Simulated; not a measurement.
# HoAg: which magnetic order is lowest

Aim: find out whether HoAg carries moments, and which collinear order costs least.

Method: PBE with U = 3.6 eV on Ho f; plane-wave spin-polarised DFT, collinear, default PAW files, self-consistent single point.

This is a report of a sequence of runs, with most program output left out.

In doubt: a part-filled 4f shell, where there is one, can sit in one of many states (steps 2, 3, 4, 5), so energies may not be the lowest and differences between runs may mislead; couplings from runs with rigid moments are approximate, which bears on exchange couplings and what follows from them; derivatives with an open 4f shell can jump between states (in some of the runs), which bears on exchange couplings and what follows from them.

## (1) The starting structure

The structure is cubic, space group Pm-3m (No. 221). Conventional cell: a = 3.600 Å, b = 3.600 Å, c = 3.600 Å, α = 90.00°, β = 90.00°, γ = 90.00°. Ho has 8 Ag at 3.12 Å nearest. Nearest to Ag lie 8 Ho at 3.12 Å. Farther neighbours are not listed.

## (2) Run 1 (ferro +)

A self-consistent run from these starting moments shows which magnetic state they lead to.

All moments start parallel, the simplest order.

File input.yaml:

```yaml
crystal:
  lattice:
    - [3.6, 0.0, 0.0]
    - [0.0, 3.6, 0.0]
    - [0.0, 0.0, 3.6]
  atoms:
    - { symbol: Ho, position: [0.5, 0.5, 0.5], spin: 4.0 }
    - { symbol: Ag, position: [0.0, 0.0, 0.0] }
magnetization:
  spin_polarized: true
kpoints:
  mp_grid: { grid: [10, 10, 10] }
hamiltonian:
  xc: pbe
  hubbard: { sites: [{ species: Ho, l: f, u_eff: 3.6 }] }
scf:
  occupations: { method: fermi_dirac, width: 0.1 }
  lower_state_search: "off"
checkpoint:
  write: ground.run
  compress: false
  write_wavefunctions: false
  write_every: 100000
```

On the command line:

```bash
$ dft run input.yaml --threads 2 --pin off --max-ram 5120MiB --backend cpu --events-out ev --progress --plain --runs-dir out
```

Wall time 14 s (2 threads of Intel Xeon Platinum 8375C at 2.90GHz (Ice Lake), shared host); peak memory 0.47 GiB.

Site moment by atom:

```tsv
atom	site moment (μB)
Ho1	3.24
Ag2	0.00
```

The run ends ferromagnetic, with moments up to 3.24 μB.

## (3) Order 2, typed as antiferro q=(1/2,1/2,1/2) +−

Wavevectors q are in fractions of the reciprocal vectors of the first cell as typed.

Opposed moments come next; the k mesh has the same density, so that energies compare.

The cell is doubled to 4 atoms to hold this order.

input.yaml, the sections that differ from step 2:

```yaml
crystal:
  lattice:
    - [7.2, 0.0, 0.0]
    - [3.6, 3.6, 0.0]
    - [3.6, 0.0, 3.6]
  atoms:
    - { symbol: Ho, position: [0.75, 0.5, 0.5], spin: 4.0 }
    - { symbol: Ho, position: [0.25, 0.5, 0.5], spin: -4.0 }
    - { symbol: Ag, position: [0.0, 0.0, 0.0] }
    - { symbol: Ag, position: [0.5, 0.0, 0.0] }
kpoints:
  mp_grid: { grid: [5, 10, 10] }
output:
  write_density: true
  write_potential: true
  elf: true
  volumetric_format: npy
# magnetization, hamiltonian, scf, checkpoint: as in step 2
```

Wall time 15 s (2 threads); peak memory 0.63 GiB; 27 s of CPU time.

Site moment by atom:

```tsv
atom	site moment (μB)
Ho1	3.25
Ho2	-3.25
Ag3	0.00
Ag4	0.00
```

The run ends antiferromagnetic, with moments up to 3.25 μB, 1.54 meV an atom below the first run in free energy.

## (4) Run 3 (antiferro q=(0,1/2,1/2) +−)

This order needs a doubled cell of 4 atoms.

This run holds the same structure in another cell (a 7.200 → 3.600 Å, b 5.091 → 7.200 Å, α 60.0 → 45.0°, β 45.0 → 90.0°, γ 45.0 → 90.0°).

input.yaml, the sections that differ from step 3:

```yaml
crystal:
  lattice:
    - [3.6, 0.0, 0.0]
    - [0.0, 7.2, 0.0]
    - [0.0, 3.6, 3.6]
  atoms:
    - { symbol: Ho, position: [0.5, 0.0, 0.5], spin: 4.0 }
    - { symbol: Ho, position: [0.5, 0.5, 0.5], spin: -4.0 }
    - { symbol: Ag, position: [0.0, 0.0, 0.0] }
    - { symbol: Ag, position: [0.0, 0.5, 0.0] }
kpoints:
  mp_grid: { grid: [10, 5, 10] }
# magnetization, hamiltonian, scf, checkpoint: as in step 3
# output: removed
```

Run time: 33 s. Hardware: 2 threads; peak memory 0.86 GiB.

Site moment by atom:

```tsv
atom	site moment (μB)
Ho1	3.59
Ho2	-3.59
Ag3	0.00
Ag4	0.00
```

The run ends antiferromagnetic, with moments up to 3.59 μB, 57.1 meV an atom below the first run in free energy.

## (5) Run 4 (antiferro q=(0,0,1/2) +−)

This order needs a doubled cell of 4 atoms.

This run holds the same structure in another cell (b 7.200 → 3.600 Å, c 5.091 → 7.200 Å, α 45.0 → 90.0°).

input.yaml, the sections that differ from step 4:

```yaml
crystal:
  lattice:
    - [3.6, 0.0, 0.0]
    - [0.0, 3.6, 0.0]
    - [0.0, 0.0, 7.2]
  atoms:
    - { symbol: Ho, position: [0.5, 0.5, 0.25], spin: 4.0 }
    - { symbol: Ho, position: [0.5, 0.5, 0.75], spin: -4.0 }
    - { symbol: Ag, position: [0.0, 0.0, 0.0] }
    - { symbol: Ag, position: [0.0, 0.0, 0.5] }
kpoints:
  mp_grid: { grid: [10, 10, 5] }
# magnetization, hamiltonian, scf, checkpoint: as in step 4
```

The job ended after 28 s (2 threads; peak memory 0.8 GiB).

The run ends antiferromagnetic, with moments up to 3.27 μB, 4.21 meV an atom below the first run in free energy.

## (6) Ranking

Lowest of the starts tried; no proof of the ground state. Ranking, by row:

```tsv
typed order	final state	order kept	energy over the lowest (meV an atom)	energy (meV a magnetic atom)	largest moment (μB)	net moment (μB a cell)	atoms
antiferro q=(0,1/2,1/2) +-	antiferromagnetic	yes	0	0	3.588	0	4
antiferro q=(0,0,1/2) +-	antiferromagnetic	yes	52.87	105.7	3.27	0	4
antiferro q=(1/2,1/2,1/2) +-	antiferromagnetic	yes	55.54	111.1	3.246	0	4
ferro +	ferromagnetic	yes	57.08	114.2	3.24	3.286	2
```

## (7) Do the couplings give these energies?

Couplings from a run on the lowest state (rigid moments), the nearest shells, then any above a tenth of the largest J:

```tsv
pair	distance (Å)	mean J (meV)	range within the shell (meV)
Ho–Ho	3.60	-0.129	0.50
Ho–Ho	5.09	-0.0394	0.012
Ho–Ho	6.24	0.0833	0
Ho–Ho	7.20	0.0265	0.033
Ho–Ho	8.05	0.0109	0.0054
Ho–Ho	8.82	0.00206	0
Ho–Ho	10.18	-0.00564	0
Ho–Ho	10.80	0.00315	0.0054
```

With E = −Σ J e·e over ordered pairs, summed pair by pair out to 11.38 Å, the orders cost (meV a magnetic atom):

```tsv
typed order	self-consistent	from the couplings
antiferro q=(0,1/2,1/2) +-	0.0	0.0
antiferro q=(0,0,1/2) +-	105.7	2.2
antiferro q=(1/2,1/2,1/2) +-	111.1	2.9
ferro +	114.2	2.4
```

## (8) Results

```json
{"lowest state found": "antiferromagnetic (typed antiferro q=(0,1/2,1/2) +−)", "largest site moment in that state": "3.59 μB", "net moment a cell in that state": "0 μB", "next state": "antiferromagnetic, 106 meV a magnetic atom higher"}
```

In words: Of the runs that finished, the antiferromagnetic state from the start «antiferro q=(0,1/2,1/2) +−» lies lowest, with moments up to 3.59 μB, 106 meV a magnetic atom below the next, another antiferromagnetic state. The couplings rank the orders otherwise than the self-consistent runs; why was not tested.

To bear in mind: Only free energies at a smearing of 0.1 eV are compared; with states at the Fermi level the differences shift at zero width. Only 4 distinct collinear end states were compared; further patterns, canted and longer-period orders are not in the ranking. The cell is a database entry; whether it is the phase that this substance takes at low temperature was not checked, so the results belong to this structure alone. The program's own search for lower states was off in the run that this rests on. The orders lie much further apart than the couplings allow: they ended in unlike orbital states under U, so the ranking is not one of magnetic orders alone and the state may not be the lowest. Open f shells have many stationary orbital fillings and no spin–orbit coupling acts here, so the state need not be the lowest and spin-only moments miss the orbital part.

[Logs and program files are shortened in this print: banners, set-up blocks, solver, clock and traceback lines can be left out without a mark of their own.]

[Logs are printed without paths, hosts, clocks, repeated set-up lines and the standing remarks that a program may print on its own settings, such as how far it seeks lower states.]

[Hosts, paths, dates, database ids (printed as entryN), source tags and the programs' standing remarks are cut or masked in the printed files.]

[Where a cell is said to come from a database of computed structures, the database is the Materials Project.]
